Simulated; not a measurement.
## Cu_i (void) (+2) in a 54-atom cell of MgO (Fm-3m)

How does the lattice of MgO (Fm-3m) respond to Cu_i (void) at charge +2, and which states lie at the filling edge? The model is a cell of 54 host atoms with 1 Cu put in.

Main program and level: unnamed code; plane-wave PAW DFT, r2SCAN; relaxation and single points of a defect supercell at fixed charge in a uniform background.

### 1. Starting point

The cell holds 55 atoms: 27 Mg, 27 O and 1 Cu. Cell: a = 8.925 Å, b = 8.925 Å, c = 8.925 Å, α = 60.0°, β = 60.0°, γ = 60.0°. It derives from MgO (space group Fm-3m). Nearest the centre at fractional (0.250, 0.250, 0.917): Cu55 at 0.00 Å, Mg25 at 1.82 Å, O2 at 1.82 Å, Mg19 at 1.82 Å, O24 at 1.82 Å, O12 at 1.82 Å, Mg7 at 1.82 Å, Mg29 at 1.82 Å. The cell carries charge +2.

Coordinates:

```xyz
55
Lattice="0.0000 6.3112 6.3112 6.3112 0.0000 6.3112 6.3112 6.3112 0.0000" Properties=species:S:1:pos:R:3 pbc="T T T"
Mg    0.0000    0.0000    0.0000
O     2.1037    2.1037    2.1037
Mg    2.1037    2.1037    0.0000
O     4.2075    4.2075    2.1037
Mg    4.2075    4.2075    0.0000
O     6.3112    6.3112    2.1037
Mg    2.1037    0.0000    2.1037
O     4.2075    2.1037    4.2075
Mg    4.2075    2.1037    2.1037
O     6.3112    4.2075    4.2075
Mg    6.3112    4.2075    2.1037
O     8.4150    6.3112    4.2075
Mg    4.2075    0.0000    4.2075
O     6.3112    2.1037    6.3112
Mg    6.3112    2.1037    4.2075
O     8.4150    4.2075    6.3112
Mg    8.4150    4.2075    4.2075
O    10.5187    6.3112    6.3112
Mg    0.0000    2.1037    2.1037
O     2.1037    4.2075    4.2075
Mg    2.1037    4.2075    2.1037
O     4.2075    6.3112    4.2075
Mg    4.2075    6.3112    2.1037
O     6.3112    8.4150    4.2075
Mg    2.1037    2.1037    4.2075
O     4.2075    4.2075    6.3112
Mg    4.2075    4.2075    4.2075
O     6.3112    6.3112    6.3112
Mg    6.3112    6.3112    4.2075
O     8.4150    8.4150    6.3112
Mg    4.2075    2.1037    6.3112
O     6.3112    4.2075    8.4150
Mg    6.3112    4.2075    6.3112
O     8.4150    6.3112    8.4150
Mg    8.4150    6.3112    6.3112
O    10.5187    8.4150    8.4150
Mg    0.0000    4.2075    4.2075
O     2.1037    6.3112    6.3112
Mg    2.1037    6.3112    4.2075
O     4.2075    8.4150    6.3112
Mg    4.2075    8.4150    4.2075
O     6.3112   10.5187    6.3112
Mg    2.1037    4.2075    6.3112
O     4.2075    6.3112    8.4150
Mg    4.2075    6.3112    6.3112
O     6.3112    8.4150    8.4150
Mg    6.3112    8.4150    6.3112
O     8.4150   10.5187    8.4150
Mg    4.2075    4.2075    8.4150
O     6.3112    6.3112   10.5187
Mg    6.3112    6.3112    8.4150
O     8.4150    8.4150   10.5187
Mg    8.4150    8.4150    8.4150
O    10.5187   10.5187   10.5187
Cu    7.3631    7.3631    3.1556
```

Screening for the image-charge correction: ε∞ = 3.24, ε0 = 10.37, from a response run on this crystal (DFPT, PBEsol) at that run's own cell.

The cell's shortest repeat is 8.9 Å.

The total moment is held at 1 μB.

### 2. Relaxing the atoms, r2SCAN

Random displacements of about 0.05 Å break the site symmetry at the start, so that the relaxation can reach a distorted minimum if there is one. Forces are taken at one point at (¼, ¼, ¼). The cell holds 2 electrons fewer than the neutral one, with a uniform background that keeps it neutral on the whole. The electron count is odd, so at least one spin is unpaired; this run locks the moment at 1 μB.

qp2_M1.relax/input.yaml

```yaml
crystal:
  lattice:
    - [0.0, 2.10374764, 2.10374764]
    - [2.10374764, 0.0, 2.10374764]
    - [2.10374764, 2.10374764, 0.0]
  atoms:
    - { symbol: Mg, position: [0.0, 0.0, 0.0] }
    - { symbol: O, position: [0.5, 0.5, 0.5] }
  supercell: [3, 3, 3]
  defects: [{ interstitial: { symbol: Cu, position: [0.25, 0.25, 0.916667] } }]
total_charge: 2
basis:
  ecutwfc: 500
  xc_grid: 2
hamiltonian:
  xc: r2scan
  pseudopotentials: { kind: paw, paw: { folder: soft_1 } }
kpoints:
  mp_grid: { grid: [1, 1, 1], shift: [0.25, 0.25, 0.25] }
magnetization:
  spin_polarized: true
  initial_magnetization: 1
  spin_locking: { lock_magnetization: hard }
scf:
  occupations: { method: fixed }
  max_iter: 80
output:
  forces: true
  charged_corrections: { epsilon: 3.24, static_epsilon: 10.37 }
relax:
  f_tol: 0.02
  max_steps: 80
  random_displacement: { amplitude: 0.05, seed: 2642 }
checkpoint:
  write: "../qp2_M1.relax.run"
  compress: false
  write_wavefunctions: true
  write_every: 100000
```

Run with:

```sh
$ dft run input.yaml --threads 4 --pin off --max-ram 7536MiB --backend cpu --events-out ev --progress --plain --runs-dir out
```

Numbers of over 12 decimals in the logs are rounded to 6 here.

Log:

```text
[... repeated set-up lines and file paths are left out, and long positions are rounded to six places ...]
Warning: This run holds its total moment fixed (magnetization.spin_locking.lock_magnetization: hard) and mixes its density by anderson or broyden (scf.mixing.algorithm, typed or taken by auto). [...]
Engine: dft, x86_64-unknown-linux-gnu
Pseudopotentials: kind: paw
Pseudopotential: Mg, paw, valence charge 10, recommended cutoff 500 eV (meta_gga), soft_1/Mg.paw
Pseudopotential: O, paw, valence charge 6, recommended cutoff 500 eV (meta_gga), soft_1/O.paw
Pseudopotential: Cu, paw, valence charge 19, recommended cutoff 500 eV (meta_gga), soft_1/Cu.paw
Functional definition: r2SCAN
  parameter k0 = 0.174
  parameter k1 = 0.065
  parameter a1 = 4.9479
  exchange = r2scan_x(k0 = k0, k1 = k1, a1 = a1)
  correlation = r2scan_c
Crystal: 55 atoms, lattice volume = 502.776 Å³
Basis set: ecut = 500 eV, 12675 PW (Γ), exchange–correlation on 144×144×144 points (8 copies of the dense FFT grid, shifted against one another)
Bands: 280, of which v1, the nominal top of the filled ones, is band 225 counted from 1 (224 counted from 0)
Symmetry: 1 space group operations
k-points: 1
Non-local potential: Mg, projectors of the file, l = 0: 3, l = 1: 2, l = 2: 1
Non-local potential: O, projectors of the file, l = 0: 2, l = 1: 2, l = 2: 1
Non-local potential: Cu, projectors of the file, l = 0: 3, l = 1: 2, l = 2: 3, l = 3: 1
PAW form: soft (Blöchl's): semilocal exchange-correlation on the pseudo side does not see the compensation charge
PAW frozen core: Mg, regenerated for the run's functional (the file was generated under x = pbe(κ = 0.804, μ = 0.219515), c = pbe(β = 0.066725))
PAW frozen core: O, regenerated for the run's functional (the file was generated under x = pbe(κ = 0.804, μ = 0.219515), c = pbe(β = 0.066725))
PAW frozen core: Cu, regenerated for the run's functional (the file was generated under x = pbe(κ = 0.804, μ = 0.219515), c = pbe(β = 0.066725))
PAW one-centre angular grid: Mg, 302 points (default); XC on 224 Gauss nodes
PAW one-centre angular grid: O, 302 points (default); XC on 160 Gauss nodes
PAW one-centre angular grid: Cu, 590 points (default); XC on 160 Gauss nodes
Initial density: superposition of atomic densities (chi_scale 0.1, normalization cell, long waves kept (reshape's long-wave potential 0.25 eV rms))
Starting moments: Σ|m| = 1 μB on 55 of 55 sites
Initial wavefunctions: pseudopotential atomic-orbital guess
Functional: x = r2scan, c = r2scan; τ floored in thin density (d = 2e-4 eV/Å³)
SCF iter   1: F=—  HF=-74082.144299 eV  |F-HF|=—  |Δ(HF+E_count)|=         —  Δρ=5.29e-2 (↑4.91e-2 ↓5.29e-2)  dr2=3.19e1  dr2_τ=4.61e-1  dr2_m=1.04e-1  M=1.000 μB ∫|m|=1.043 μB  β_m=1.20  ethr=3.10e-3  ⟨swp⟩=5.0  Hψ=1674  notcnv=0  defer=104
preconditioner: auto → Resta (q_TF=auto, 2.677 Å⁻¹)  ε∞=3.1  [insulator: Δε(μ)=0.048 eV  Ē_g=17.016 eV  n_scr=168 (ndim 8)  ℏωp=24.8 eV  f_vac=0.000  ε∞_Penn≈3.1]
spin=Collinear: Resta preconditioning applied to the charge; magnetization (m = ρ↑ − ρ↓) channel mixes plain (no charge-response kernel on spin).
SCF iter   2: F=—  HF=-74084.251589 eV  |F-HF|=—  |Δ(HF+E_count)|=    2.11e0  Δρ=3.24e-2 (↑3.24e-2 ↓3.17e-2)  dr2=1.34e1  dr2_τ=9.69e-2  dr2_m=8.22e-3  M=1.000 μB ∫|m|=1.166 μB  β_m=1.20  ethr=3.10e-3  ⟨swp⟩=2.0  Hψ=1056  notcnv=0  defer=106  κ⁻¹=1.0e0(r=1)
SCF iter   3: F=—  HF=-74087.360544 eV  |F-HF|=—  |Δ(HF+E_count)|=    3.11e0  Δρ=1.94e-2 (↑1.27e-2 ↓1.94e-2)  dr2=3.17e0  dr2_τ=4.24e-2  dr2_m=1.80e-1  M=1.000 μB ∫|m|=1.250 μB  β_m=1.20  ethr=2.99e-3  ⟨swp⟩=2.0  Hψ=925  notcnv=0  defer=104  κ⁻¹=7.2e-2(r=2)
SCF iter   4: F=—  HF=-74088.079603 eV  |F-HF|=—  |Δ(HF+E_count)|=   7.19e-1  Δρ=1.38e-2 (↑1.01e-2 ↓1.38e-2)  dr2=1.50e0  dr2_τ=2.36e-2  dr2_m=2.30e-1  M=1.000 μB ∫|m|=1.168 μB  β_m=1.20  ethr=7.06e-4  ⟨swp⟩=2.0  Hψ=1053  notcnv=0  defer=107  κ⁻¹=6.5e-2(r=3)
SCF iter   5: F=—  HF=-74089.033236 eV  |F-HF|=—  |Δ(HF+E_count)|=   9.54e-1  Δρ=6.82e-3 (↑3.97e-3 ↓6.82e-3)  dr2=2.94e-1  dr2_τ=3.26e-3  dr2_m=2.82e-2  M=1.000 μB ∫|m|=1.184 μB  β_m=1.20  ethr=3.33e-4  ⟨swp⟩=3.0  Hψ=920  notcnv=0  defer=107  κ⁻¹=1.2e-2(r=4)
SCF iter   6: F=—  HF=-74089.146038 eV  |F-HF|=—  |Δ(HF+E_count)|=   1.13e-1  Δρ=2.84e-3 (↑2.84e-3 ↓2.69e-3)  dr2=7.16e-2  dr2_τ=1.08e-3  dr2_m=3.17e-4  M=1.000 μB ∫|m|=1.174 μB  β_m=1.20  ethr=6.54e-5  ⟨swp⟩=2.0  Hψ=689  notcnv=0  defer=107  κ⁻¹=1.5e-3(r=5)
SCF iter   7: F=—  HF=-74089.171682 eV  |F-HF|=—  |Δ(HF+E_count)|=   2.56e-2  Δρ=1.49e-3 (↑7.84e-4 ↓1.49e-3)  dr2=1.75e-2  dr2_τ=1.85e-4  dr2_m=2.67e-3  M=1.000 μB ∫|m|=1.173 μB  β_m=1.20  ethr=1.59e-5  ⟨swp⟩=2.5  Hψ=918  notcnv=0  defer=107  κ⁻¹=4.4e-4(r=6)
SCF iter   8: F=—  HF=-74089.172124 eV  |F-HF|=—  |Δ(HF+E_count)|=   4.42e-4  Δρ=7.93e-4 (↑4.17e-4 ↓7.93e-4)  dr2=3.90e-3  dr2_τ=6.43e-5  dr2_m=4.76e-4  M=1.000 μB ∫|m|=1.179 μB  β_m=1.20  ethr=3.90e-6  ⟨swp⟩=2.0  Hψ=918  notcnv=0  defer=107  κ⁻¹=9.6e-5(r=7)
SCF iter   9: F=—  HF=-74089.174759 eV  |F-HF|=—  |Δ(HF+E_count)|=   2.64e-3  Δρ=1.01e-3 (↑2.36e-4 ↓1.01e-3)  dr2=6.05e-3  dr2_τ=4.00e-5  dr2_m=1.02e-3  M=1.000 μB ∫|m|=1.176 μB  β_m=1.20  ethr=8.68e-7  ⟨swp⟩=2.0  Hψ=918  notcnv=0  defer=107  κ⁻¹=2.9e-5(r=8)
SCF iter  10: F=—  HF=-74089.175962 eV  |F-HF|=—  |Δ(HF+E_count)|=   1.20e-3  Δρ=5.05e-4 (↑1.76e-4 ↓5.05e-4)  dr2=1.71e-3  dr2_τ=8.96e-6  dr2_m=1.71e-4  M=1.000 μB ∫|m|=1.177 μB  β_m=1.20  ethr=8.68e-7  ⟨swp⟩=2.0  Hψ=917  notcnv=0  defer=107  κ⁻¹=9.1e-6(r=8)
SCF iter  11: F=—  HF=-74089.176369 eV  |F-HF|=—  |Δ(HF+E_count)|=   4.07e-4  Δρ=3.57e-4 (↑1.34e-4 ↓3.57e-4)  dr2=8.21e-4  dr2_τ=3.39e-6  dr2_m=7.83e-5  M=1.000 μB ∫|m|=1.177 μB  β_m=1.20  ethr=3.80e-7  ⟨swp⟩=2.0  Hψ=521  notcnv=0  defer=107  κ⁻¹=5.7e-6(r=8)
SCF iter  12: F=—  HF=-74089.176525 eV  |F-HF|=—  |Δ(HF+E_count)|=   1.56e-4  Δρ=7.01e-5 (↑6.46e-5 ↓7.01e-5)  dr2=4.56e-5  dr2_τ=5.07e-7  dr2_m=1.50e-6  M=1.000 μB ∫|m|=1.177 μB  β_m=1.20  ethr=1.83e-7  ⟨swp⟩=2.0  Hψ=633  notcnv=0  defer=107  κ⁻¹=8.3e-6(r=8)
SCF iter  13: F=—  HF=-74089.176532 eV  |F-HF|=—  |Δ(HF+E_count)|=   7.05e-6  Δρ=6.82e-5 (↑3.06e-5 ↓6.82e-5)  dr2=3.07e-5  dr2_τ=2.08e-7  dr2_m=2.65e-6  M=1.000 μB ∫|m|=1.177 μB  β_m=1.20  ethr=1.02e-8  ⟨swp⟩=2.0  Hψ=913  notcnv=0  defer=107  κ⁻¹=2.7e-5(r=8)
SCF iter  14: F=—  HF=-74089.176529 eV  |F-HF|=—  |Δ(HF+E_count)|=   2.97e-6  Δρ=1.54e-5 (↑1.08e-5 ↓1.54e-5)  dr2=2.52e-6  dr2_τ=3.80e-8  dr2_m=1.31e-7  M=1.000 μB ∫|m|=1.177 μB  β_m=1.20  ethr=2.23e-9  ⟨swp⟩=2.0  Hψ=1650  notcnv=0  κ⁻¹=9.2e-6(r=8)
[...]
SCF iter   4: F=—  HF=-74097.684693 eV  |F-HF|=—  |Δ(HF+E_count)|=   1.42e-4  Δρ=7.81e-5 (↑7.48e-5 ↓7.81e-5)  dr2=3.73e-5  dr2_τ=6.79e-7  dr2_m=1.10e-6  M=1.000 μB ∫|m|=1.147 μB  β_m=1.20  ethr=4.21e-8  ⟨swp⟩=2.0  Hψ=909  notcnv=0  defer=100  κ⁻¹=9.6e-3(r=3)
SCF iter   5: F=—  HF=-74097.685320 eV  |F-HF|=—  |Δ(HF+E_count)|=   6.27e-4  Δρ=2.03e-5 (↑1.95e-5 ↓2.03e-5)  dr2=4.00e-6  dr2_τ=5.21e-8  dr2_m=1.74e-8  M=1.000 μB ∫|m|=1.147 μB  β_m=1.20  ethr=8.30e-9  ⟨swp⟩=2.0  Hψ=909  notcnv=0  defer=100  κ⁻¹=1.4e-3(r=4)
SCF iter   6: F=—  HF=-74097.685323 eV  |F-HF|=—  |Δ(HF+E_count)|=   3.45e-6  Δρ=1.17e-5 (↑1.10e-5 ↓1.17e-5)  dr2=1.08e-6  dr2_τ=1.06e-8  dr2_m=8.00e-9  M=1.000 μB ∫|m|=1.147 μB  β_m=1.20  ethr=8.90e-10  ⟨swp⟩=2.0  Hψ=909  notcnv=0  defer=100  κ⁻¹=1.3e-4(r=5)
SCF iter   7: F=—  HF=-74097.685324 eV  |F-HF|=—  |Δ(HF+E_count)|=   6.83e-7  Δρ=7.45e-6 (↑6.28e-6 ↓7.45e-6)  dr2=3.78e-7  dr2_τ=4.22e-9  dr2_m=7.10e-9  M=1.000 μB ∫|m|=1.147 μB  β_m=1.20  ethr=2.40e-10  ⟨swp⟩=2.0  Hψ=881  notcnv=0  defer=100  κ⁻¹=5.6e-5(r=6)
SCF iter   8: F=—  HF=-74097.685325 eV  |F-HF|=—  |Δ(HF+E_count)|=   4.45e-7  Δρ=4.11e-6 (↑3.04e-6 ↓4.11e-6)  dr2=7.82e-8  dr2_τ=8.99e-10  dr2_m=4.22e-9  M=1.000 μB ∫|m|=1.147 μB  β_m=1.20  ethr=2.23e-11  ⟨swp⟩=2.0  Hψ=1814  notcnv=0  κ⁻¹=1.7e-5(r=7)
SCF iter   9: F=—  HF=-74097.685325 eV  |F-HF|=—  |Δ(HF+E_count)|=   1.57e-7  Δρ=3.40e-6 (↑2.42e-6 ↓3.40e-6)  dr2=4.45e-8  dr2_τ=3.91e-10  dr2_m=1.52e-9  M=1.000 μB ∫|m|=1.147 μB  β_m=1.20  ethr=1.74e-11  ⟨swp⟩=3.0  Hψ=1466  notcnv=0  κ⁻¹=2.2e-6(r=8)
SCF iter  10: F=-74097.685325 eV  HF=-74097.685325 eV  |F-HF|=6.26e-8  |Δ(HF+E_count)|=   1.51e-7  Δρ=2.51e-6 (↑1.69e-6 ↓2.51e-6)  dr2=2.26e-8  dr2_τ=1.79e-10  dr2_m=8.90e-10  M=1.000 μB ∫|m|=1.147 μB  ethr=9.92e-12  ⟨swp⟩=3.0  Hψ=1466  notcnv=0
SCF 19 converged in 10 iterations: F = -74097.685325 eV  dr2 = 2.26e-8
relax step  19: F+E_penalty+E_count = -74097.68532491 eV  Δ(F+E_penalty+E_count) = -1.785e-5 eV  max|allowed force component| = 1.490e-2 eV/Å  Δτ_max = 0.0096 Å  (10 SCF iters, accepted)
NSCF: frozen V_eff on 1 k-points
the band table was solved once a step of the walk had ended and its energy, with any forces and stress, was formed, with the checks that follow a solve (2280 applications of the Hamiltonian). They found nothing against the state; [...]
iter 1 solved again at ethr=5.03e-12 eV; its pass at ethr=3.10e-3 eV (dr2=2.26e-8 eV) is discarded
SCF iter   1: F=—  HF=-74097.685325 eV  |F-HF|=—  |Δ(HF+E_count)|=         —  Δρ=2.52e-6 (↑1.69e-6 ↓2.52e-6)  dr2=2.26e-8  dr2_τ=1.79e-10  dr2_m=8.92e-10  M=1.000 μB ∫|m|=1.147 μB  β_m=1.20  ethr=5.03e-12  ⟨swp⟩=1.0  Hψ=1554  notcnv=0
SCF iter   2: F=-74097.685325 eV  HF=-74097.685325 eV  |F-HF|=5.21e-8  |Δ(HF+E_count)|=   3.22e-8  Δρ=2.23e-6 (↑1.53e-6 ↓2.23e-6)  dr2=1.77e-8  dr2_τ=1.35e-10  dr2_m=6.47e-10  M=1.000 μB ∫|m|=1.147 μB  ethr=5.03e-12  ⟨swp⟩=3.0  Hψ=1159  notcnv=0
SCF 20 converged in 2 iterations: F = -74097.685325 eV  dr2 = 1.77e-8
NSCF: frozen V_eff on 1 k-points
the band table was solved once a step of the walk had ended and its energy, with any forces and stress, was formed, with the checks that follow a solve (1616 applications of the Hamiltonian). They found nothing against the state; [...]
SCF converged after 2 iterations
Stability not checked: this state was not tested for a lower state beside it, because the mixer in use, unlike msr1, does not test its closes by its own steps (another_mixer; see scf.mixing.algorithm and scf.lower_state_search)
Magnetization: 1.0000 μB (225.0000 up, 224.0000 down)
Absolute magnetization: 1.1427 μB (∫|ρ↑−ρ↓|, with the PAW one-centre terms)
Spin contamination: 0.0032 ħ² per cell (⟨S²⟩ above its minimum at these occupations)
Per-site moments (μB) at R_I (Å): [(-9.093484793306157e-5, 0.858532), (0.117126, 0.745416), (-0.000117477, 0.842826), [... 52 left out ...]
Free energy (F): -74097.685325 eV
Harris-Foulkes:  -74097.685325 eV  (|F-HF|=5.21e-8)
Internal energy: -74097.685325 eV  (E = F + TS)
E sigma→0 (E₀):  -74097.685325 eV
Fermi energy:    8.367552 (↑ 8.288353, ↓ 8.367552) eV
--- Per-component energies (eV) ---
  E_band       = -8794.834648
  E_kinetic    = 6855.765007
  E_local      = -51557.191428  (includes V_loc(G=0)·N_el)
  E_nonlocal   = 7558.467342
  E_hartree    = 17785.801179
  E_xc         = -2714.908374
  E_vxc        = -3911.645157  (∫ρ·V_xc dr)
  E_paw        = -14496.166400  (= ΣΔE_a)
  E_vpaw       = -3561.394615  (= ΣTr[D̂ρ^β])
  E_aug_tail   = 0.007753  (compensation charges beyond the density's cutoff)
  E_vtau       = 249.555321  (kinetic-family band-sum trace: ∫τ·v_τ [+ j·A + Jᵃ·Aᵃ] dr)
  E_ewald      = -37527.589270
  E_core_change = -1.871135  (= ΣΔE_core)
  E_smearing   = -0.000000  (= −TS)
  E_closure    = -0.000000  (closes the sum)
  E_deformation_potential = 37.722868  (in the stress; not in F)
  Σ components = -74097.685325   (vs F -74097.685325, Δ=0.00e0)
--- Forces (eV/Å), atoms counted from 1 ---
  atom   1  Mg    -0.00153650    -0.00334793    -0.00189079
  atom   2  O     -0.00661843    -0.00464988     0.00793269
  [... 3 atoms left out ...]
  atom   6  O      0.00576326     0.00808056     0.00673973
  atom   7  Mg    -0.00028053     0.00334359     0.00540601
  atom   8  O      0.00176496    -0.00053438    -0.00314397
  [... 3 atoms left out ...]
  atom  12  O      0.00033631    -0.00425304     0.00119039
  [... 6 atoms left out ...]
  atom  19  Mg    -0.00184122     0.00198115    -0.00588739
  [... 4 atoms left out ...]
  atom  24  O      0.00457755    -0.01329091    -0.00681959
  atom  25  Mg     0.00892059     0.00138607     0.00761598
  [... 3 atoms left out ...]
  atom  29  Mg     0.00643998    -0.00165931     0.00149178
  [... 25 atoms left out ...]
  atom  55  Cu    -0.01508194     0.00324798    -0.01514445
  max |Σ_I F_I| component: 1.31e-2 eV/Å
--- Charged-cell corrections in eV (Makov–Payne, q = +2.000 e, ε = 10.370) ---
  F (periodic)     = -74097.685325  (uncorrected; the corrections below are reported, never added to it)
  E_corr1          = +1.008752  (monopole, q²α_M/2εL)
  F Makov-Payne    = -74096.676573  (F + E_corr1; no measured alignment; for a localised charge, not one spread in a band: unchecked)
  no potential alignment in this run, which stands beside a crystal: run the host's input off dft write-host-input, and read the two finished runs by dft place-levels (neither reads a slab, a wire or a sheet, whose cell leaves a vacuum)
--- Band table (eV) ---
  k-point 0 ↑: bands = ["-108.4061", "-67.2711", "-67.2286", "-67.0400", [... 272 left out ...] "21.6902", "21.7117", "21.8014", "21.8368"]
  k-point 0 ↓: bands = ["-107.5671", "-67.2723", "-67.2274", "-67.0407", [... 272 left out ...] "21.7068", "21.7172", "21.8169", "21.8522"]
--- Relaxed structure (19 steps of the walk, 16 accepted, 0 SCFs on fresh bases) ---
  F+E_penalty+E_count = -74097.68532491 eV   max|allowed force component| = 1.490e-2 eV/Å
  atoms:
    - { symbol: Mg, position: [-0.003004, -0.002340, 0.001243] }
    - { symbol: O, position: [0.147906, 0.166069, 0.182944] }
    [... 3 atoms left out ...]
    - { symbol: O, position: [0.171560, 0.161982, 0.837940] }
    - { symbol: Mg, position: [-0.036514, 0.342751, 0.010767] }
    - { symbol: O, position: [0.162029, 0.505636, 0.172830] }
    [... 3 atoms left out ...]
    - { symbol: O, position: [0.169608, 0.499098, 0.836111] }
    [... 6 atoms left out ...]
    - { symbol: Mg, position: [0.344771, -0.054274, 0.011090] }
    [... 4 atoms left out ...]
    - { symbol: O, position: [0.516622, 0.165932, 0.814503] }
    - { symbol: Mg, position: [0.354489, 0.367658, 0.020834] }
    [... 3 atoms left out ...]
    - { symbol: Mg, position: [0.344367, 0.342659, 0.629945] }
    [... 25 atoms left out ...]
    - { symbol: Cu, position: [0.274165, 0.240573, 0.940546] }
```

Elapsed: 8.9 min, on 4 threads of Intel Xeon 6975P-C (Granite Rapids), shared host; peak memory 2.6 GiB.

Relaxation path:

```tsv
step	energy less that of the first step (eV)	largest force component (eV/Å)
1	0.0000	7.7597
2	-5.2703	4.4451
3	-7.5971	2.0735
4	-8.3648	0.4944
5	-8.2322	1.1396
6	-8.4335	0.1787
7	-8.4371	0.1719
8	-8.4364	0.2088
9	-8.4406	0.1414
10	-8.4486	0.1576
11	-8.4491	0.4476
12	-8.4732	0.3362
13	-8.4941	0.0980
14	-8.4247	0.6583
15	-8.5064	0.0627
16	-8.5069	0.0863
17	-8.5080	0.0361
18	-8.5088	0.0232
19	-8.5088	0.0149
```

Relaxation steps 5, 8, 14 were tried and not accepted.

The atoms that moved most (Å, from the sites as typed, ahead of the random displacement, the mean shift of all atoms taken out):

```tsv
atom	dx	dy	dz	length
Mg25	0.349	0.260	0.350	0.558
Mg19	-0.271	0.137	-0.271	0.407
Cu55	0.092	0.298	0.093	0.326
Mg7	0.129	-0.168	-0.171	0.272
Mg29	-0.172	-0.167	0.128	0.272
O2	0.100	-0.021	-0.123	0.160
O24	-0.122	-0.019	0.100	0.159
O30	0.006	0.005	0.076	0.076
```

The largest force component ends at 0.0149 eV/Å, within the tolerance of 0.02 eV/Å. The energy fell by 8.51 eV, counted from the randomly displaced start.

Neighbours of Cu55 at the end:

```tsv
atom	distance (Å)
O2	1.807
O24	1.807
O12	1.905
O6	2.072
Mg25	2.110
Mg19	2.191
Mg29	2.284
Mg7	2.284
```

(Continued in part 2 of 2.)

[Logs are printed without paths, hosts, clocks, repeated set-up lines and the standing remarks that a program may print on its own settings, such as how far it seeks lower states.]

[Hosts, paths, dates, database ids (printed as entryN), source tags and the programs' standing remarks are cut or masked in the printed files.]

[A defect's name tells the site on which it was built; relaxed atoms can leave that site.]

[For some hosts the program warned that the k-mesh of the response run may be too coarse for force constants and the static dielectric constant; such warnings are not shown here.]
